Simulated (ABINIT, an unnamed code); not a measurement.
**SnS (Pnma): G0W0 on several meshes in ABINIT**

Aim: the GW shift of SnS (Pnma) against the k mesh.

Main program and level: ABINIT 10.8.3; PBE and many-body steps on it, plane waves.

## Step 1: Starting point

Symmetry: Pnma, No. 62, orthorhombic system. Conventional cell: a = 11.200 Å, b = 3.987 Å, c = 4.334 Å, α = 90.00°, β = 90.00°, γ = 90.00°. Sn has 3 S at 2.63 to 2.67 Å nearest. Nearest to S lie 3 Sn at 2.63 to 2.67 Å. Farther neighbours and most contacts between anions are not listed.

Coordinates:

```cif
data_structure
_symmetry_space_group_name_H-M 'P 1'
_symmetry_Int_Tables_number 1
_cell_length_a 11.2000
_cell_length_b 3.9870
_cell_length_c 4.3340
_cell_angle_alpha 90.000
_cell_angle_beta 90.000
_cell_angle_gamma 90.000
_cell_volume 193.53
loop_
_atom_site_label
_atom_site_type_symbol
_atom_site_fract_x
_atom_site_fract_y
_atom_site_fract_z
_atom_site_occupancy
Sn1 Sn 0.11940 0.25000 0.11980 1
Sn2 Sn 0.38060 0.75000 0.61980 1
Sn3 Sn 0.61940 0.25000 0.38020 1
Sn4 Sn 0.88060 0.75000 0.88020 1
S5 S 0.85080 0.25000 0.47930 1
S6 S 0.64920 0.75000 0.97930 1
S7 S 0.35080 0.25000 0.02070 1
S8 S 0.14920 0.75000 0.52070 1
```

The cell and positions come from the Crystallography Open Database and are kept as given unless a step says otherwise.

## Step 2: Empty states on the mesh, 1×4×4 mesh, 406 bands

This step: ABINIT 10.8.3; DFT, PBE, plane waves, norm-conserving pseudopotentials.

The sums over transitions need many empty states on a uniform mesh; this step solves for them.

run.abi reads:

```
acell 3*1.0 Angstrom
rprim 
  11.200000000000 0.000000000000 0.000000000000
  0.000000000000 3.987000000000 0.000000000000
  0.000000000000 0.000000000000 4.334000000000
ntypat 2
znucl 50 16
natom 8
typat 1 1 1 1 2 2 2 2
xred 
  0.119400000000 0.250000000000 0.119800000000
  0.380600000000 0.750000000000 0.619800000000
  0.619400000000 0.250000000000 0.380200000000
  0.880600000000 0.750000000000 0.880200000000
  0.850800000000 0.250000000000 0.479300000000
  0.649200000000 0.750000000000 0.979300000000
  0.350800000000 0.250000000000 0.020700000000
  0.149200000000 0.750000000000 0.520700000000
pp_dirpath "pseudos"
pseudos "Sn.upf, S.upf"
ecut 38
ngkpt 1 4 4
nshiftk 1
shiftk 0 0 0
kptopt 1
chksymbreak 0
iscf -2
irdden 1
istwfk *1
nband 406
nbdbuf 36
tolwfr 1e-09
nstep 60
prtvol 0
indata_prefix "in"
outdata_prefix "out"
tmpdata_prefix "tmp"
```

Run with:

```
$ OMP_NUM_THREADS=1 mpirun -n 8 abinit run.abi > log
```

Numbers of over 12 decimals in the logs are rounded to 6 here.

Output:

```text
.Version 10.8.3 of ABINIT. v10.8.2 released Aug 2026.

 Symmetries : space group Pn m a (# 62); Bravais oP (primitive ortho.)
[... echo of the input left out ...]
== DATASET  1 ==================================================================
-   mpi_nproc: 8, omp_nthreads: 1 (-1 if OMP is not activated)
-    --> not optimal distribution: autoparal keyword recommended in input file <--

--- !DatasetInfo
iteration_state: {dtset: 1, }
dimensions: {natom: 8, nkpt: 9, mband: 406, nsppol: 1, nspinor: 1, nspden: 1, mpw: 14643, }
cutoff_energies: {ecut:  38.0, pawecutdg:  -1.0, }
[...]
2.93022    2.93380    2.93476    2.93821    2.94813    2.94821    2.96387    2.97222
   2.97245    2.97946    2.98070    2.99226    2.99344    2.99686    3.01177    3.02096
   3.02991    3.04236    3.04967    3.06841    3.07089    3.08221
 prteigrs : prtvol=0 or 1, do not print more k-points.

== END DATASET(S) ==============================================================
================================================================================

 -outvars: echo values of variables after computation  --------
            nband         406
             nkpt           9
          spgroup          62
 [... the other variables as echoed above ...]

 Calculation completed.
```

It took 12 min on 8 MPI ranks of AMD EPYC 9R45, shared host; peak memory 1.7 GiB; 1.6 h of CPU time.

This step gave:

| Item | Value |
| --- | --- |
| gap | 1.028 eV |
| k of the valence top | 0, 0, 0.5 |
| k of the conduction bottom | 0, 0, 0 |
| least direct gap | 1.418 eV |
| k points computed | 9 |
| lowest point of the top converged band, above the valence top | 70.2808 eV |

On this mesh the gap is 1.028 eV.

The density comes from a self-consistent run that is not shown.

## Step 3: Screening, 1×4×4 mesh, 184 bands, screening to 114.3 eV

The RPA dielectric matrix is built and inverted for each q.

This step: RPA screening on PBE, plane waves, norm-conserving pseudopotentials.

run.abi, as its differences from that of step 2:

```diff
@@ -26,10 +26,11 @@
 chksymbreak 0
-iscf -2
-irdden 1
 istwfk *1
-nband 406
-nbdbuf 36
-tolwfr 1e-09
-nstep 60
-prtvol 0
+occopt 1
+irdwfk 1
+optdriver 3
+nband 184
+ecuteps 4.2
+inclvkb 2
+awtr 1
+symchi 1
 indata_prefix "in"
```

Output:

```text
.Version 10.8.3 of ABINIT. v10.8.2 released Aug 2026.

 Symmetries : space group Pn m a (# 62); Bravais oP (primitive ortho.)
[... echo of the input left out ...]
== DATASET  1 ==================================================================
-   mpi_nproc: 8, omp_nthreads: 1 (-1 if OMP is not activated)

--- !DatasetInfo
iteration_state: {dtset: 1, }
dimensions: {natom: 8, nkpt: 9, mband: 184, nsppol: 1, nspinor: 1, nspden: 1, mpw: 14643, }
cutoff_energies: {ecut:  38.0, pawecutdg:  -1.0, }
electrons: {nelect:   1.12000000E+02, charge:   0.00000000E+00, occopt:   1.00000000E+00, tsmear:   1.00000000E-02, }

 SCREENING: Calculation of the susceptibility and dielectric matrices

 Based on a program developped by R.W. Godby, V. Olevano, G. Onida, and L. Reining.
 Incorporated in ABINIT by V. Olevano, G.-M. Rignanese, and M. Torrent.
.Using double precision arithmetic ; gwpc =  8

[... cell and pseudopotentials left out ...]
--------------------------------------------------------------------------------

 ==== K-mesh for the wavefunctions ====
 Number of points in the irreducible wedge :     9
[... list of points left out ...]
 Together with  8 symmetry operations and time-reversal symmetry
 yields    16 points in the full Brillouin Zone.

 ==== Q-mesh for the screening function ====
 Number of points in the irreducible wedge :     9
[... list of points left out ...]
 Together with  8 symmetry operations and time-reversal symmetry
 yields    16 points in the full Brillouin Zone.

 setmesh: FFT mesh size selected  =    90x   30x   36
          total number of points  =        97200

 vcoul_init : cutoff-mode = AUXILIARY_FUNCTION
 q-points for optical limit:   1
     1)      0.000010    0.000020    0.000030

- screening: taking advantage of time-reversal symmetry
- Maximum band index for partially occupied states nbvw = 56
- Remaining bands to be divided among processors   nbcw = 128
- Number of bands treated by each node ~16

 Number of electrons calculated from density =  112.0000; Expected =  112.0000
 average of density, n =  0.085757
 r_s =    1.4067
 omega_plasma =   28.2481 [eV]

 calculating chi0 at frequencies [eV] :
  1    0.000000E+00    0.000000E+00
  2    0.000000E+00    2.824813E+01

--------------------------------------------------------------------------------
  q-point number  1        q = ( 0.000000, 0.000000, 0.000000) [r.l.u.]
--------------------------------------------------------------------------------
[... chi0 elements left out ...]
 For q-point:  0.000010 0.000020 0.000030
  dielectric constant =  13.1335
  dielectric constant without local fields =  15.0220

  Average fulfillment of the sum rule on Im[epsilon] for q-point    1 :     43.01  [%]
[... wings left out ...]
  q-point number  2        q = ( 0.000000, 0.250000, 0.000000) [r.l.u.]
--------------------------------------------------------------------------------
[... chi0 elements left out ...]
  Average fulfillment of the sum rule on Im[epsilon] for q-point    2 :     45.46  [%]

 [... 7 further q-points ...]
```

It took 2.8 min on 8 MPI ranks; peak memory 10 GiB; 22 min of CPU time.

Numbers from this step:

* ε∞ with local fields, on this mesh, along the program's q direction: 13.13
* the same without local fields: 15.02
* plasma frequency: 28.25 eV
* plane waves in the screening matrix: 531

Local fields lower ε∞ by 13 %. On a Γ-centred mesh this coarse the value itself is usually too large, while a short band sum pulls it down.

## Step 4: 1×4×4

The self-energy is evaluated for the states that the input lists, and the levels follow from it, in one-shot runs by the linearised quasiparticle equation.

This step: G0W0 on PBE, plane waves, norm-conserving pseudopotentials.

run.abi, as its differences from that of step 3:

```diff
@@ -29,8 +29,19 @@
 irdwfk 1
-optdriver 3
+optdriver 4
 nband 184
+gwcalctyp 0
+ecutsigx 38
+symsigma 1
+nkptgw 3
+kptgw 
+  0.0000000000 0.0000000000 0.5000000000
+  0.0000000000 0.0000000000 0.0000000000
+  0.0000000000 0.2500000000 0.0000000000
+bdgw 
+  55 58
+  55 58
+  55 58
 ecuteps 4.2
-inclvkb 2
-awtr 1
-symchi 1
+irdscr 1
+ppmodel 1
 indata_prefix "in"
```

Output:

```text
.Version 10.8.3 of ABINIT. v10.8.2 released Aug 2026.

 Symmetries : space group Pn m a (# 62); Bravais oP (primitive ortho.)
[... echo of the input left out ...]
== DATASET  1 ==================================================================
-   mpi_nproc: 8, omp_nthreads: 1 (-1 if OMP is not activated)

--- !DatasetInfo
iteration_state: {dtset: 1, }
dimensions: {natom: 8, nkpt: 9, mband: 184, nsppol: 1, nspinor: 1, nspden: 1, mpw: 14643, }
cutoff_energies: {ecut:  38.0, pawecutdg:  -1.0, }
electrons: {nelect:   1.12000000E+02, charge:   0.00000000E+00, occopt:   1.00000000E+00, tsmear:   1.00000000E-02, }

 SIGMA: Calculation of the GW corrections

 Based on a program developped by R.W. Godby, V. Olevano, G. Onida, and L. Reining.
 Incorporated in ABINIT by V. Olevano, G.-M. Rignanese, and M. Torrent.
.Using double precision arithmetic ; gwpc =  8

[... cell and pseudopotentials left out ...]
--------------------------------------------------------------------------------

 ==== K-mesh for the wavefunctions ====
 Number of points in the irreducible wedge :     9
[... list of points left out ...]
 Together with  8 symmetry operations and time-reversal symmetry
 yields    16 points in the full Brillouin Zone.

 ==== Q-mesh for screening function ====
 Number of points in the irreducible wedge :     9
[... list of points left out ...]
 Together with  8 symmetry operations and time-reversal symmetry
 yields    16 points in the full Brillouin Zone.

 vcoul_init : cutoff-mode = AUXILIARY_FUNCTION
 q-points for optical limit:   1
     1)      0.000010    0.000020    0.000030
 setmesh: FFT mesh size selected  =   128x   50x   54
          total number of points  =       345600

 Number of electrons calculated from density =  112.0000; Expected =  112.0000
 average of density, n =  0.085757
 r_s =    1.4067
 omega_plasma =   28.2481 [eV]

 === KS Band Gaps ===
  >>>> For spin  1
   Minimum direct gap =   1.4178 [eV], located at k-point      :   0.0000  0.2500  0.0000
   Fundamental gap    =   1.0279 [eV], Top of valence bands at :   0.0000  0.0000  0.5000
                                       Bottom of conduction at :   0.0000  0.0000  0.0000
 SIGMA fundamental parameters:
 PLASMON POLE MODEL  1
 number of plane-waves for SigmaX                14641
 number of plane-waves for SigmaC and W            531
 number of plane-waves for wavefunctions         14641
 number of bands                                   184
 number of independent spin polarizations            1
 number of spinorial components                      1
 number of k-points in IBZ                           9
 number of q-points in IBZ                           9
 number of symmetry operations                       8
 number of k-points in BZ                           16
 number of q-points in BZ                           16
 number of frequencies for dSigma/dE                 9
 frequency step for dSigma/dE [eV]                0.25
 number of omega for Sigma on real axis              0
 max omega for Sigma on real axis  [eV]           0.00
 zcut for avoiding poles [eV]                     0.10

 EPSILON^-1 parameters (SCR file):
 dimension of the eps^-1 matrix on file            531
 dimension of the eps^-1 matrix used               531
 number of plane-waves for wavefunctions         14641
 number of bands                                   184
 number of q-points in IBZ                           9
 number of frequencies                               2
 number of real frequencies                          1
 number of imag frequencies                          1

 matrix elements of self-energy operator (all in [eV])

 Perturbative Calculation

--- !SelfEnergy_ee
iteration_state: {dtset: 1, }
kpoint     : [   0.000,    0.000,    0.500, ]
spin       : 1
KS_gap     :    1.593
QP_gap     :    1.859
Delta_QP_KS:    0.266
data: !SigmaeeData |
     Band     E0 <VxcDFT>   SigX SigC(E0)      Z dSigC/dE  Sig(E)    E-E0       E
       55   6.425 -13.141 -13.819   0.882   0.787  -0.271 -12.980   0.160   6.585
       56   6.425 -13.141 -13.819   0.882   0.787  -0.271 -12.980   0.160   6.585
       57   8.019 -11.387  -7.920  -2.934   0.799  -0.251 -10.961   0.426   8.445
       58   8.019 -11.387  -7.920  -2.934   0.799  -0.251 -10.961   0.426   8.445

--- !SelfEnergy_ee
iteration_state: {dtset: 1, }
kpoint     : [   0.000,    0.000,    0.000, ]
spin       : 1
KS_gap     :    1.473
QP_gap     :    1.942
Delta_QP_KS:    0.469
data: !SigmaeeData |
     Band     E0 <VxcDFT>   SigX SigC(E0)      Z dSigC/dE  Sig(E)    E-E0       E
       55   5.718 -12.859 -15.107   2.116   0.772  -0.296 -12.961  -0.102   5.615
       56   5.980 -13.082 -15.043   1.926   0.773  -0.294 -13.109  -0.028   5.953
[...]
--- !SelfEnergy_ee
iteration_state: {dtset: 1, }
kpoint     : [   0.000,    0.250,    0.000, ]
spin       : 1
KS_gap     :    1.418
QP_gap     :    1.680
Delta_QP_KS:    0.262
data: !SigmaeeData |
     Band     E0 <VxcDFT>   SigX SigC(E0)      Z dSigC/dE  Sig(E)    E-E0       E
[...]
56   6.269 -13.388 -14.585   1.306   0.781  -0.280 -13.303   0.085   6.354
       57   7.687 -10.739  -7.294  -3.010   0.798  -0.253 -10.392   0.347   8.034
       58   7.944 -10.945  -6.849  -3.493   0.799  -0.252 -10.463   0.482   8.426

== END DATASET(S) ==============================================================
================================================================================

 -outvars: echo values of variables after computation  --------
           etotal      0.0000000000E+00
            nband         184
             nkpt           9
          spgroup          62
 [... the other variables as echoed above ...]

 Calculation completed.
```

The job ended after 38 s (8 MPI ranks; peak memory 6 GiB).

Numbers from this step:

| Property | Result |
| --- | --- |
| G0W0 gap on the points computed | 1.310 eV |
| starting gap on the mesh | 1.028 eV |
| k of the valence top | 0, 0, 0.5 |
| k of the conduction bottom | 0, 0, 0 |
| Z at the valence top | 0.787 |
| Z at the conduction bottom | 0.799 |
| least direct G0W0 gap on the computed points | 1.680 eV |

The gap on the mesh goes from 1.03 eV to 1.31 eV, a correction of +0.28 eV.

## Step 5: Empty states on the mesh, 1×2×2 mesh, 202 bands

This step: DFT, PBE, plane waves, norm-conserving pseudopotentials.

run.abi, as its differences from that of step 4:

```diff
@@ -21,3 +21,3 @@
 ecut 38
-ngkpt 1 4 4
+ngkpt 1 2 2
 nshiftk 1
@@ -26,22 +26,10 @@
 chksymbreak 0
+iscf -2
+irdden 1
 istwfk *1
-occopt 1
-irdwfk 1
-optdriver 4
-nband 184
-gwcalctyp 0
-ecutsigx 38
-symsigma 1
-nkptgw 3
-kptgw 
-  0.0000000000 0.0000000000 0.5000000000
-  0.0000000000 0.0000000000 0.0000000000
-  0.0000000000 0.2500000000 0.0000000000
-bdgw 
-  55 58
-  55 58
-  55 58
-ecuteps 4.2
-irdscr 1
-ppmodel 1
+nband 202
+nbdbuf 18
+tolwfr 1e-09
+nstep 60
+prtvol 0
 indata_prefix "in"
```

Output:

```text
.Version 10.8.3 of ABINIT. v10.8.2 released Aug 2026.

 Symmetries : space group Pn m a (# 62); Bravais oP (primitive ortho.)
[... echo of the input left out ...]
== DATASET  1 ==================================================================
-   mpi_nproc: 8, omp_nthreads: 1 (-1 if OMP is not activated)
-    --> not optimal distribution: autoparal keyword recommended in input file <--

--- !DatasetInfo
iteration_state: {dtset: 1, }
dimensions: {natom: 8, nkpt: 4, mband: 202, nsppol: 1, nspinor: 1, nspden: 1, mpw: 14641, }
cutoff_energies: {ecut:  38.0, pawecutdg:  -1.0, }
[...]
1.58391    1.58899    1.60694    1.60841    1.61502    1.61617    1.63280    1.63748
   1.63829    1.64729    1.64748    1.65310    1.66024    1.66429    1.67046    1.67059
   1.67563    1.68929
 prteigrs : prtvol=0 or 1, do not print more k-points.

== END DATASET(S) ==============================================================
================================================================================

 -outvars: echo values of variables after computation  --------
            nband         202
             nkpt           4
          spgroup          62
 [... the other variables as echoed above ...]

 Calculation completed.
```

Wall time 1.8 min (8 MPI ranks); peak memory 0.9 GiB; 15 min of CPU time.

This step gave:

```
gap                                                           : 1.028 eV
k of the valence top                                          : 0, 0, 0.5
k of the conduction bottom                                    : 0, 0, 0
least direct gap                                              : 1.473 eV
k points computed                                             : 4
lowest point of the top converged band, above the valence top : 36.12 eV
```

On this mesh the gap is 1.028 eV.

## Step 6: Screening, 1×2×2 mesh, 184 bands, screening to 114.3 eV

This step: RPA screening on PBE, plane waves, norm-conserving pseudopotentials.

run.abi, as its differences from that of step 5:

```diff
@@ -26,10 +26,11 @@
 chksymbreak 0
-iscf -2
-irdden 1
 istwfk *1
-nband 202
-nbdbuf 18
-tolwfr 1e-09
-nstep 60
-prtvol 0
+occopt 1
+irdwfk 1
+optdriver 3
+nband 184
+ecuteps 4.2
+inclvkb 2
+awtr 1
+symchi 1
 indata_prefix "in"
```

Output:

```text
.Version 10.8.3 of ABINIT. v10.8.2 released Aug 2026.

 Symmetries : space group Pn m a (# 62); Bravais oP (primitive ortho.)
[... echo of the input left out ...]
== DATASET  1 ==================================================================
-   mpi_nproc: 8, omp_nthreads: 1 (-1 if OMP is not activated)

--- !DatasetInfo
iteration_state: {dtset: 1, }
dimensions: {natom: 8, nkpt: 4, mband: 184, nsppol: 1, nspinor: 1, nspden: 1, mpw: 14641, }
cutoff_energies: {ecut:  38.0, pawecutdg:  -1.0, }
electrons: {nelect:   1.12000000E+02, charge:   0.00000000E+00, occopt:   1.00000000E+00, tsmear:   1.00000000E-02, }

 SCREENING: Calculation of the susceptibility and dielectric matrices

 Based on a program developped by R.W. Godby, V. Olevano, G. Onida, and L. Reining.
 Incorporated in ABINIT by V. Olevano, G.-M. Rignanese, and M. Torrent.
.Using double precision arithmetic ; gwpc =  8

[... cell and pseudopotentials left out ...]
--------------------------------------------------------------------------------

 ==== K-mesh for the wavefunctions ====
 Number of points in the irreducible wedge :     4
[... list of points left out ...]
 Together with  8 symmetry operations and time-reversal symmetry
 yields     4 points in the full Brillouin Zone.

 ==== Q-mesh for the screening function ====
 Number of points in the irreducible wedge :     4
[... list of points left out ...]
 Together with  8 symmetry operations and time-reversal symmetry
 yields     4 points in the full Brillouin Zone.

 setmesh: FFT mesh size selected  =    90x   30x   36
          total number of points  =        97200

 vcoul_init : cutoff-mode = AUXILIARY_FUNCTION
 q-points for optical limit:   1
     1)      0.000010    0.000020    0.000030

- screening: taking advantage of time-reversal symmetry
- Maximum band index for partially occupied states nbvw = 56
- Remaining bands to be divided among processors   nbcw = 128
- Number of bands treated by each node ~16

 Number of electrons calculated from density =  112.0000; Expected =  112.0000
 average of density, n =  0.085757
 r_s =    1.4067
 omega_plasma =   28.2481 [eV]

 calculating chi0 at frequencies [eV] :
  1    0.000000E+00    0.000000E+00
  2    0.000000E+00    2.824813E+01

--------------------------------------------------------------------------------
  q-point number  1        q = ( 0.000000, 0.000000, 0.000000) [r.l.u.]
--------------------------------------------------------------------------------
[... chi0 elements left out ...]
 For q-point:  0.000010 0.000020 0.000030
  dielectric constant =  16.5973
  dielectric constant without local fields =  19.2841

  Average fulfillment of the sum rule on Im[epsilon] for q-point    1 :     43.08  [%]
[... wings left out ...]
  q-point number  2        q = ( 0.000000, 0.500000, 0.000000) [r.l.u.]
--------------------------------------------------------------------------------
[... chi0 elements left out ...]
  Average fulfillment of the sum rule on Im[epsilon] for q-point    2 :     42.15  [%]

 [... 2 further q-points ...]
```

The job ended after 53 s (8 MPI ranks; peak memory 5.6 GiB).

This step gave:

| Item | Value |
| --- | --- |
| ε∞ with local fields, on this mesh, along the program's q direction | 16.60 |
| the same without local fields | 19.28 |
| plasma frequency | 28.25 eV |
| plane waves in the screening matrix | 531 |

(Part 1 of 2 ends here.)

[Paths, hosts, dates, memory and timing lines, banners, echoed tables and standing remarks are left out of the program output.]

[Logs are printed without paths, hosts, clocks, repeated set-up lines and the standing remarks that a program may print on its own settings, such as how far it seeks lower states.]

[Runs of the session that timed out or met a known fault of the program may be left out.]

[Hosts, paths, dates, database ids (printed as entryN), source tags and the programs' standing remarks are cut or masked in the printed files.]

[G0W0 gaps are taken among the corrected bands and points alone; a level outside them can change the order at an edge.]

[Where the unnamed code stands beside ABINIT at settings called matched, ABINIT's density can come from a denser mesh and the files from another edition; pairs whose starting gaps differed by over 0.03 eV were left out, so agreement reads better than it is.]
